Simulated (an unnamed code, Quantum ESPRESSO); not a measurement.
# Li2O (Fm-3m): a worked LO-TO splitting

Wanted: the LO mode of Li2O (Fm-3m) from the TO mode and the field response.

Program: Quantum ESPRESSO 8.0 development, patched. Level of theory: DFT LDA, scalar-relativistic, plane waves, PseudoDojo norm-conserving pseudopotentials. Results are calculated unless marked as measured.

## (1) The relaxed structure

The structure is cubic, space group Fm-3m (No. 225). Conventional cell: a = 4.491 Å, b = 4.491 Å, c = 4.491 Å, α = 90.00°, β = 90.00°, γ = 90.00°. Li has 4 O at 1.94 Å nearest. Nearest to O lie 8 Li at 1.94 Å. Farther neighbours and most contacts between anions are not listed.

This is the cell after its relaxation at this level of theory, not the database cell from which that began.

## (2) What the response run gave

A linear-response run on the relaxed cell, with the response to an electric field; only its zone-centre results are used. Cutoff 84 Ry, k mesh 12×12×12.

Output:

```text
[banners, grids, parts of the stress and lines that vanish by symmetry left out]
Program PHONON v.8.0dev
     Dynamical matrices for q-points given in input
     (   1q-points):
[...]
Exchange-correlation= PW
                           (   1   4   0   0   0   0   0)
[...]
kinetic-energy cut-off    =      84.0000  Ry
     charge density cut-off    =     336.0000  Ry
     convergence threshold     =      1.0E-18
[...]
Exchange-correlation= PW
                           (   1   4   0   0   0   0   0)
[...]
q = (   0.0000000   0.0000000   0.0000000 )
     49 Sym.Ops. (with q -> -q+G )
     G cutoff =  306.5009  (  16049 G-vectors)     FFT grid: ( 36, 36, 36)
     number of k points=    72
[...]
Mode symmetry, O_h (m-3m)  point group:
[...]
Dielectric constant
[...]
End of electric fields calculation
          Dielectric constant in cartesian axis
          (       2.897759012      -0.000000000       0.000000000 )
          (      -0.000000000       2.897759012       0.000000000 )
          (      -0.000000000       0.000000000       2.897759012 )
          Effective charges (d Force / dE) in cartesian axis without acoustic sum rule applied (asr)
           atom    1  Li    Mean Z*:        0.88894
      Ex  (        0.88894        0.00000       -0.00000 )
      Ey  (       -0.00000        0.88894        0.00000 )
      Ez  (       -0.00000        0.00000        0.88894 )
           atom    2  Li    Mean Z*:        0.88894
      Ex  (        0.88894       -0.00000       -0.00000 )
      Ey  (       -0.00000        0.88894        0.00000 )
      Ez  (       -0.00000        0.00000        0.88894 )
           atom    3  O     Mean Z*:       -1.77795
      Ex  (       -1.77795        0.00000        0.00000 )
      Ey  (        0.00000       -1.77795       -0.00000 )
      Ez  (        0.00000       -0.00000       -1.77795 )
          Effective charges Sum: Mean:       -0.00008
[...]
Effective charges (d Force / dE) in cartesian axis with asr applied:
           atom    1  Li    Mean Z*:        0.88896
[...]
atom    2  Li    Mean Z*:        0.88896
[...]
atom    3  O     Mean Z*:       -1.77793
[...]
Dielectric constant from finite-differences
          (       2.897717612       0.000000000      -0.000000000 )
          (       0.000000000       2.897717612       0.000000000 )
          (      -0.000000000       0.000000000       2.897717612 )
[...]
(       0.000000000       0.000000000       0.000000000 )
          (      -0.000000000      -0.000000000      -0.000000000 )
[...]
(       0.000000000       0.000000000       0.000000000 )
          (      -0.000000000      -0.000000000      -0.000000000 )
          (      -0.000000000      -0.000000000       0.000000000 )
          (      -0.000000000      -0.000000000       0.000000000 )
          (       0.000000000      -0.000000000       0.000000000 )
[...]
Representation #   1 modes #   1   2   3
[...]
End of self-consistent calculation
     Convergence has been achieved
     Representation #   2 modes #   4   5   6
[...]
End of self-consistent calculation
     Convergence has been achieved
     Representation #   3 modes #   7   8   9
[...]
End of self-consistent calculation
     Convergence has been achieved
[...]
Dielectric constant in cartesian axis
          (       2.897759012      -0.000000000       0.000000000 )
          (      -0.000000000       2.897759012       0.000000000 )
          (      -0.000000000       0.000000000       2.897759012 )
          Effective charges (d Force / dE) in cartesian axis without acoustic sum rule applied (asr)
           atom    1  Li    Mean Z*:        0.88894
      Ex  (        0.88894        0.00000       -0.00000 )
      Ey  (       -0.00000        0.88894        0.00000 )
      Ez  (       -0.00000        0.00000        0.88894 )
           atom    2  Li    Mean Z*:        0.88894
      Ex  (        0.88894       -0.00000       -0.00000 )
      Ey  (       -0.00000        0.88894        0.00000 )
      Ez  (       -0.00000        0.00000        0.88894 )
           atom    3  O     Mean Z*:       -1.77795
      Ex  (       -1.77795        0.00000        0.00000 )
      Ey  (        0.00000       -1.77795       -0.00000 )
      Ez  (        0.00000       -0.00000       -1.77795 )
          Effective charges Sum: Mean:       -0.00008
[...]
Effective charges (d Force / dE) in cartesian axis with asr applied:
           atom    1  Li    Mean Z*:        0.88896
[...]
atom    2  Li    Mean Z*:        0.88896
[...]
atom    3  O     Mean Z*:       -1.77793
[...]
q = (    0.000000000   0.000000000   0.000000000 )
[...]
freq (    1) =       0.036042 [THz] =       1.202233 [cm-1]
     freq (    2) =       0.036042 [THz] =       1.202233 [cm-1]
     freq (    3) =       0.036042 [THz] =       1.202233 [cm-1]
     freq (    4) =      14.422925 [THz] =     481.096989 [cm-1]
     freq (    5) =      14.422925 [THz] =     481.096989 [cm-1]
     freq (    6) =      14.422925 [THz] =     481.096989 [cm-1]
     freq (    7) =      16.873934 [THz] =     562.853863 [cm-1]
     freq (    8) =      16.873934 [THz] =     562.853863 [cm-1]
     freq (    9) =      16.873934 [THz] =     562.853863 [cm-1]
[...]
Mode symmetry, O_h (m-3m)  point group:
     freq (   1-   3) =          1.2  [cm-1]   --> T_1u G_15  G_4- I
     freq (   4-   6) =        481.1  [cm-1]   --> T_1u G_15  G_4- I
     freq (   7-   9) =        562.9  [cm-1]   --> T_2g G_25' G_5+ R

   JOB DONE.
```

```
                       quantity   value
             cell volume Ω (Å³)  22.645
                 mass of Li (u)   6.940
                  mass of O (u)  15.999
     Born charge of Li, raw (e)   0.889
      Born charge of O, raw (e)  -1.778
                             ε∞   2.898
ω(TO) after the sum rule (cm⁻¹)   481.1
```

## (3) The calculation

The charges must sum to zero over the cell; taking off their mean, 0.000 e, leaves Z* = -1.778 e on O. In the polar mode O moves against the two Li, so the reduced mass is μ = 16.00 × 13.88 / 29.88 = 7.432 u.

A longitudinal wave builds up a field that adds to the restoring force: ω(LO)² = ω(TO)² + 4π Z*² / (μ Ω ε∞), in Hartree atomic units. With μ = 13548 electron masses and Ω = 152.81 bohr³ the second term is 6.6211e-06 Ha², or 318935 cm⁻² (1 Ha = 219474.6 cm⁻¹).

So ω(LO) = √(231457 + 318935) = 741.9 cm⁻¹, and by the Lyddane-Sachs-Teller relation ε₀ = ε∞ (ω(LO)/ω(TO))² = 6.89.

## (4) Check against the program

The analysis program adds the same non-analytic term to the full matrix, here for q along (1 0 0).

Output:

```text
[banners, grids, parts of the stress and lines that vanish by symmetry left out]
[banner, memory and clock lines left out]
Program DYNMAT v.8.0dev

     Reading Dynamical Matrix from file g.dyn
     ...Force constants read
     ...epsilon and Z* read
     ...Raman cross sections read

     Polarizability (A^3 units)
     multiply by 0.612525 for Clausius-Mossotti correction (not under assume_isolated = 'mt')
         3.419778   -0.000000   -0.000000
        -0.000000    3.419778    0.000000
         0.000000    0.000000    3.419778

     IR activities are in (D/A)^2/amu units
     Raman activities are in A^4/amu units
     multiply Raman by 0.140765 for Clausius-Mossotti correction (not under assume_isolated = 'mt')

# mode   [cm-1]    [THz]      IR          Raman   depol.fact
    1     -0.00   -0.0000    0.0000         0.0000    0.2819
    2     -0.00   -0.0000    0.0000         0.0000    0.6495
[...]
8    562.85   16.8739    0.0000         1.4950    0.7500
    9    741.88   22.2411    9.8125         0.0000    0.4816

[end of the log left out, with the tail of the file of modes that dynmat.x writes under the same name]
```

ε₀ comes from the program's run without a direction of q.

```
    quantity  by hand  program
ω(LO) (cm⁻¹)    741.9    741.9
          ε₀     6.89     6.89
```

## (5) Outcome

| Property | Result |
| --- | --- |
| TO mode | 481.1 cm⁻¹ |
| LO mode | 741.9 cm⁻¹ |
| static dielectric constant | 6.891 |

In words: The LO mode of Li2O (Fm-3m) lies at 742 cm⁻¹, 261 cm⁻¹ above the TO mode; the formula meets the program within 0.1 cm⁻¹, as it must for a cubic crystal with one polar mode. ω(LO)² − ω(TO)² goes with Z*²/ε∞: an error of 5 % in ε∞ would move the LO mode by 10.3 cm⁻¹, and semilocal functionals tend to overestimate ε∞. These are harmonic values at zero temperature, at the volume of this functional, for the structure held cubic; stability elsewhere in the zone is no part of this calculation.

Measured cost of this study's runs, whether or not they are used above (LDA, Li2O, 3 atoms, k-mesh 12×12×12, cutoff 84 Ry), on shared hosts:

| program | run | hardware | runs | wall time |
| --- | --- | --- | --- | --- |
| Quantum ESPRESSO's pw.x | SCF | 4 MPI ranks of Arm Neoverse N1 | 1 | 12 s |
| Quantum ESPRESSO's ph.x | phonons by linear response | 4 MPI ranks of Arm Neoverse N1 | 1 | 8.7 min |
| Quantum ESPRESSO's dynmat.x | zone-centre modes, IR and Raman | 1 thread of Arm Neoverse N1 | 2 | 0.47 to 0.53 s each |

Each time is that of one step. Some steps read the files of earlier runs, which need not all be listed here.

[Host names and launcher messages were left out of these logs when they were recorded.]

[Logs are printed without paths, hosts, clocks, repeated set-up lines and the standing remarks that a program may print on its own settings, such as how far it seeks lower states.]

[Hosts, paths, dates, database ids (printed as entryN), source tags and the programs' standing remarks are cut or masked in the printed files.]
